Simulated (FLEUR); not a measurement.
# How the basis cutoff moves the magnetism of EuZn2As2

Wanted: the cheapest choice of the basis cutoff that holds the magnetic results of EuZn2As2.

Method: PBE with U = 6.7 eV, J = 0.7 eV on Eu f; all-electron FLAPW, Dirac cores, scalar-relativistic bands, in FLEUR MaX-R8.1.

Most raw output is cut from this account.

## Step 1: Set-up

It takes space group P-3m1 (No. 164, trigonal). Conventional cell: a = 4.207 Å, b = 4.207 Å, c = 7.088 Å, α = 90.00°, β = 90.00°, γ = 120.00°. Nearest to Eu lie 6 As at 3.08 Å. Nearest to Zn lie 4 As at 2.53 to 2.59 Å. Nearest to As lie 4 Zn at 2.53 to 2.59 Å and 3 Eu at 3.08 Å. Farther neighbours are not listed.

Coordinates:

```xyz
5
Lattice="4.2070 0.0000 0.0000 -2.1035 3.6434 0.0000 0.0000 0.0000 7.0876" Properties=species:S:1:pos:R:3 pbc="T T T"
Eu    0.0000    0.0000    0.0000
Zn    2.1035    1.2145    2.6047
Zn    0.0000    2.4289    4.4829
As    2.1035    1.2145    5.1956
As    0.0000    2.4289    1.8920
```

The cell comes from a database of computed structures and need not be the stable phase.

## Step 2: Rung 1 (Kmax 2.16 1/bohr), start ferro +

The ladder starts at a small basis and climbs, to see from where on the results stand still.

The file n_mmp_mat seeds the f occupations with whole cubic orbitals by Hund's first rule, so that the U acts from the first pass. inpgen writes inp.xml from crystal.txt; cutoffs, mixing, functional, smearing and local orbitals are then set in the file. The k list default-1 (kpts.xml, not shown) is a Γ-centred 8×8×4 mesh; where the ranks do not divide the number of points, some are split in two of half the weight.

inp.xml reads:

```
<?xml version="1.0" encoding="UTF-8" standalone="no"?>
<fleurInput fleurInputVersion="0.39">
   <comment>
      EuZn2As2
   </comment>
   <calculationSetup>
      <cutoffs Kmax="2.16" Gmax="6.5" GmaxXC="6.5" numbands="0"/>
      <scfLoop itmax="130" minDistance="0.0001" maxIterBroyd="15" imix="Anderson" alpha="0.05" precondParam="0.0" spinf="2.0" sdNocoIR="T"/>
      <coreElectrons ctail="T" frcor="F" kcrel="0" coretail_lmax="0"/>
      <xcFunctional name="pbe" relativisticCorrections="F"/>
      <magnetism jspins="2"/>
      <soc l_soc="F" theta="0.0" phi="0.0" spav="F"/>
      <expertModes spex="0" secvar="F"/>
      <geometryOptimization l_f="F" forcealpha="1.0" forcemix="BFGS" epsdisp="0.00001" epsforce="0.00001"/>
      <ldaU l_linMix="F" mixParam="0.05" spinf="1.0"/>
   </calculationSetup>
   <cell>
      <bzIntegration valenceElectrons="71.0" mode="hist" fermiSmearingEnergy="0.00110248">
         <kPointListSelection listName="default-1"/>
         <xi:include xmlns:xi="http://www.w3.org/2001/XInclude" href="kpts.xml"> </xi:include>
      </bzIntegration>
      <xi:include xmlns:xi="http://www.w3.org/2001/XInclude" href="sym.xml"> </xi:include>
      <bulkLattice scale="1.0">
         <bravaisMatrix>
            <row-1>    7.9500911685590090    -0.0000000000377945     0.0000000000000000</row-1>
            <row-2>   -3.9750455842606076     6.8849809143768255     0.0000000000000000</row-2>
            <row-3>    0.0000000000000000     0.0000000000000000    13.3936180668266296</row-3>
         </bravaisMatrix>
      </bulkLattice>
   </cell>
   <atomSpecies>
      <species name="Europium (7.001" element="Eu" atomicNumber="63">
         <mtSphere radius="2.8" gridPoints="925" logIncrement="0.014"/>
         <atomicCutoffs lmax="10" lnonsphr="8"/>
         <electronConfig flipSpins="F">
            <coreConfig>(1s1/2) (2s1/2) (2p1/2) (2p3/2) (3s1/2) (3p1/2) (3p3/2) (4s1/2) (3d3/2) (3d5/2) (4p1/2) (4p3/2) (4d3/2) (4d5/2)</coreConfig>
            <valenceConfig>(5s1/2) (5p1/2) (5p3/2) (6s1/2) (4f5/2) (4f7/2)</valenceConfig>
            <stateOccupation state="(4f5/2)" spinUp="3.0" spinDown="0.0"/>
            <stateOccupation state="(4f7/2)" spinUp="4.0" spinDown="0.0"/>
         </electronConfig>
         <energyParameters s="6" p="6" d="5" f="4"/>
         <ldaU l="3" U="6.7" J="0.7" l_amf="F"/>
         <lo type="SCLO" l="0" n="5" eDeriv="0"/>
         <lo type="SCLO" l="1" n="5" eDeriv="0"/>
      </species>
      <species name="Zinc (Zn)" element="Zn" atomicNumber="30">
         <mtSphere radius="2.33" gridPoints="771" logIncrement="0.016"/>
         <atomicCutoffs lmax="8" lnonsphr="6"/>
         <electronConfig flipSpins="F">
            <coreConfig>(1s1/2) (2s1/2) (2p1/2) (2p3/2) (3s1/2) (3p1/2) (3p3/2)</coreConfig>
            <valenceConfig>(4s1/2) (3d3/2) (3d5/2)</valenceConfig>
         </electronConfig>
         <energyParameters s="4" p="4" d="3" f="4"/>
      </species>
      <species name="Arsenic (As)" element="As" atomicNumber="33">
         <mtSphere radius="2.33" gridPoints="771" logIncrement="0.016"/>
         <atomicCutoffs lmax="8" lnonsphr="6"/>
         <electronConfig flipSpins="F">
            <coreConfig>(1s1/2) (2s1/2) (2p1/2) (2p3/2) (3s1/2) (3p1/2) (3p3/2)</coreConfig>
            <valenceConfig>(4s1/2) (3d3/2) (3d5/2) (4p1/2) (4p3/2)</valenceConfig>
            <stateOccupation state="(4p1/2)" spinUp="0.500000" spinDown="0.500000"/>
            <stateOccupation state="(4p3/2)" spinUp="1.000000" spinDown="1.000000"/>
         </electronConfig>
         <energyParameters s="4" p="4" d="3" f="4"/>
      </species>
   </atomSpecies>
   <atomGroups>
      <atomGroup species="Europium (7.001">
         <relPos label="                   1">.0000000000 .0000000000 .0000000000</relPos>
         <force calculate="T" relaxXYZ="TTT"/>
      </atomGroup>
      <atomGroup species="Zinc (Zn)">
         <relPos label="                   2">-1.000/3.000 1.000/3.000 .3675067300</relPos>
         <relPos label="                   3">1.000/3.000 -1.000/3.000 -.3675067300</relPos>
         <force calculate="T" relaxXYZ="TTT"/>
      </atomGroup>
      <atomGroup species="Arsenic (As)">
         <relPos label="                   4">-1.000/3.000 1.000/3.000 -.2669468700</relPos>
         <relPos label="                   5">1.000/3.000 -1.000/3.000 .2669468700</relPos>
         <force calculate="T" relaxXYZ="TTT"/>
      </atomGroup>
   </atomGroups>
   <output dos="F" band="F" slice="F">
      <bandDOS minEnergy="-.5*Htr" maxEnergy="0.5*Htr" sigma="0.015" storeEVData="T"/>
      <plotting iplot="0" polar="F">
         <plot TwoD="T" vec1="  1.0  0.0  0.0" vec2="  0.0  1.0  0.0" vec3="  0.0  0.0  1.0" zero="  0.0  0.0  0.0" file="plot"/>
      </plotting>
      <moessbauerParams electricFieldGradient="F" isomerShift="F" coreHyperfine="F" valenceHyperfine="F"/>
   </output>
</fleurInput>
```

crystal.txt reads:

```
EuZn2As2
&input film=F cartesian=F /
4.20700707106  -0.00000000002  0.00000000000
-2.10350353552  3.64337499744  0.00000000000
0.00000000000  0.00000000000  7.08759745260
1.8897261246
1.0 1.0 1.0

5
63 0.00000000000  0.00000000000  0.00000000000 : 7.001
30 0.66666666667  0.33333333333  0.36750673000
30 0.33333333333  0.66666666667  0.63249327000
33 0.66666666667  0.33333333333  0.73305313000
33 0.33333333333  0.66666666667  0.26694687000

&kpt div1=8 div2=8 div3=4 gamma=T /
```

Started as:

```sh
$ OMP_NUM_THREADS=1 inpgen -f crystal.txt > inpgen.log  # inp.xml is then edited as shown
$ OMP_NUM_THREADS=1 mpirun -n 4 fleur_MPI > fleur.log
```

It took 20 s on 4 MPI ranks of Arm Neoverse V1, shared host; peak memory 0.32 GiB; 79 s of CPU time.

Spin moment in the muffin-tin sphere by atom:

```csv
atom,spin moment in the muffin-tin sphere (μB)
Eu1,6.72
Zn2,-0.01
Zn3,-0.01
As4,-0.02
As5,-0.02
```

This step gave:

```yaml
free_energy: -516070.1484 eV
program_s_band_gap_on_this_mesh_in_a_metal_only_a_level_spacing: 0.04964 eV
magnetization: 7.001 μB
final_state: ferromagnetic
```

After 22 cycles the largest moment stands at 6.72 μB.

## Step 3: Rung 2 (Kmax 2.7 1/bohr), start ferro +

Edit inp.xml of step 2 so:

```diff
@@ -6,3 +6,3 @@
    <calculationSetup>
-      <cutoffs Kmax="2.16" Gmax="6.5" GmaxXC="6.5" numbands="0"/>
+      <cutoffs Kmax="2.7" Gmax="8.1" GmaxXC="8.1" numbands="0"/>
       <scfLoop itmax="130" minDistance="0.0001" maxIterBroyd="15" imix="Anderson" alpha="0.05" precondParam="0.0" spinf="2.0" sdNocoIR="T"/>
```

crystal.txt is that of step 2.

Elapsed: 26 s, on 4 MPI ranks; peak memory 0.29 GiB; 1.7 min of CPU time.

Spin moment in the muffin-tin sphere by atom:

```csv
atom,spin moment in the muffin-tin sphere (μB)
Eu1,6.94
Zn2,-0.01
Zn3,-0.01
As4,-0.03
As5,-0.03
```

Read from the output:

```
free energy                                                       : -516111.9275 eV
program's band gap on this mesh (in a metal only a level spacing) : 0.3090 eV
magnetization                                                     : 7.000 μB
final state                                                       : ferromagnetic
```

The largest moment moves by +0.23 μB from rung 1, at 1.3 times its CPU time.

## Step 4: Rung 3 (Kmax 3.24 1/bohr), start ferro +

Edit inp.xml of step 3 so:

```diff
@@ -6,3 +6,3 @@
    <calculationSetup>
-      <cutoffs Kmax="2.7" Gmax="8.1" GmaxXC="8.1" numbands="0"/>
+      <cutoffs Kmax="3.24" Gmax="9.7" GmaxXC="9.7" numbands="0"/>
       <scfLoop itmax="130" minDistance="0.0001" maxIterBroyd="15" imix="Anderson" alpha="0.05" precondParam="0.0" spinf="2.0" sdNocoIR="T"/>
```

crystal.txt is that of step 3.

It took 47 s on 4 MPI ranks; peak memory 0.32 GiB.

Read from the output:

```
free energy                                                       : -516118.0167 eV
program's band gap on this mesh (in a metal only a level spacing) : 0.2839 eV
magnetization                                                     : 7.000 μB
final state                                                       : ferromagnetic
largest moment                                                    : 6.956 μB
```

The largest moment moves by +0.01 μB from rung 2, at 1.8 times its CPU time.

## Step 5: Rung 4 (Kmax 3.78 1/bohr), start ferro +

Edit inp.xml of step 4 so:

```diff
@@ -6,3 +6,3 @@
    <calculationSetup>
-      <cutoffs Kmax="3.24" Gmax="9.7" GmaxXC="9.7" numbands="0"/>
+      <cutoffs Kmax="3.78" Gmax="11.3" GmaxXC="11.3" numbands="0"/>
       <scfLoop itmax="130" minDistance="0.0001" maxIterBroyd="15" imix="Anderson" alpha="0.05" precondParam="0.0" spinf="2.0" sdNocoIR="T"/>
```

crystal.txt is that of step 4.

Elapsed: 88 s, on 4 MPI ranks; peak memory 0.36 GiB; 5.9 min of CPU time.

This step gave:

| Item | Value |
| --- | --- |
| free energy | -516118.9195 eV |
| program's band gap on this mesh (in a metal only a level spacing) | 0.2694 eV |
| magnetization | 7.000 μB |
| final state | ferromagnetic |
| largest moment | 6.956 μB |

The largest moment is that of rung 3, at 1.9 times its CPU time.

## Step 6: Rung 5 (Kmax 4.32 1/bohr), start ferro +

Edit inp.xml of step 5 so:

```diff
@@ -6,3 +6,3 @@
    <calculationSetup>
-      <cutoffs Kmax="3.78" Gmax="11.3" GmaxXC="11.3" numbands="0"/>
+      <cutoffs Kmax="4.32" Gmax="13.0" GmaxXC="13.0" numbands="0"/>
       <scfLoop itmax="130" minDistance="0.0001" maxIterBroyd="15" imix="Anderson" alpha="0.05" precondParam="0.0" spinf="2.0" sdNocoIR="T"/>
```

crystal.txt is that of step 5.

It took 3.2 min on 4 MPI ranks; peak memory 0.48 GiB; 13 min of CPU time.

Read from the output:

```yaml
free_energy: -516119.0685 eV
program_s_band_gap_on_this_mesh_in_a_metal_only_a_level_spacing: 0.2519 eV
magnetization: 7.000 μB
final_state: ferromagnetic
largest_moment: 6.956 μB
```

The largest moment is that of rung 4, at 2.2 times its CPU time.

## Step 7: The rungs together

Ladder, by row:

```csv
rung,Kmax (1/bohr),state from the first start,"moment, first (μB)","CPU time (s), all starts"
1,2.16,ferromagnetic,6.717,78.66
2,2.7,ferromagnetic,6.943,104
3,3.24,ferromagnetic,6.956,188.3
4,3.78,ferromagnetic,6.956,351
5,4.32,ferromagnetic,6.956,772.8
```

## Step 8: What came out

```yaml
range_of_the_moment_in_the_table_first_start: 6.72 to 6.96 μB
range_of_cpu_time: 79 s to 13 min
first_rung_from_which_all_stay_within_0p03_mu_b_of_the_last: 2
```

What this shows: From rung 2 on the result stays within 0.012 μB of the last rung, inside the margin of 0.03 μB set for it, at 13 % of the last rung's cost. Only the parallel order fits this cell, so the ladder says nothing of other orders. The f shell is half filled, so the spin-only picture is fair.

[Logs and program files are shortened in this print: banners, set-up blocks, solver, clock and traceback lines can be left out without a mark of their own.]

[Logs are printed without paths, hosts, clocks, repeated set-up lines and the standing remarks that a program may print on its own settings, such as how far it seeks lower states.]

[Hosts, paths, dates, database ids (printed as entryN), source tags and the programs' standing remarks are cut or masked in the printed files.]

[Where a cell is said to come from a database of computed structures, the database is the Materials Project.]
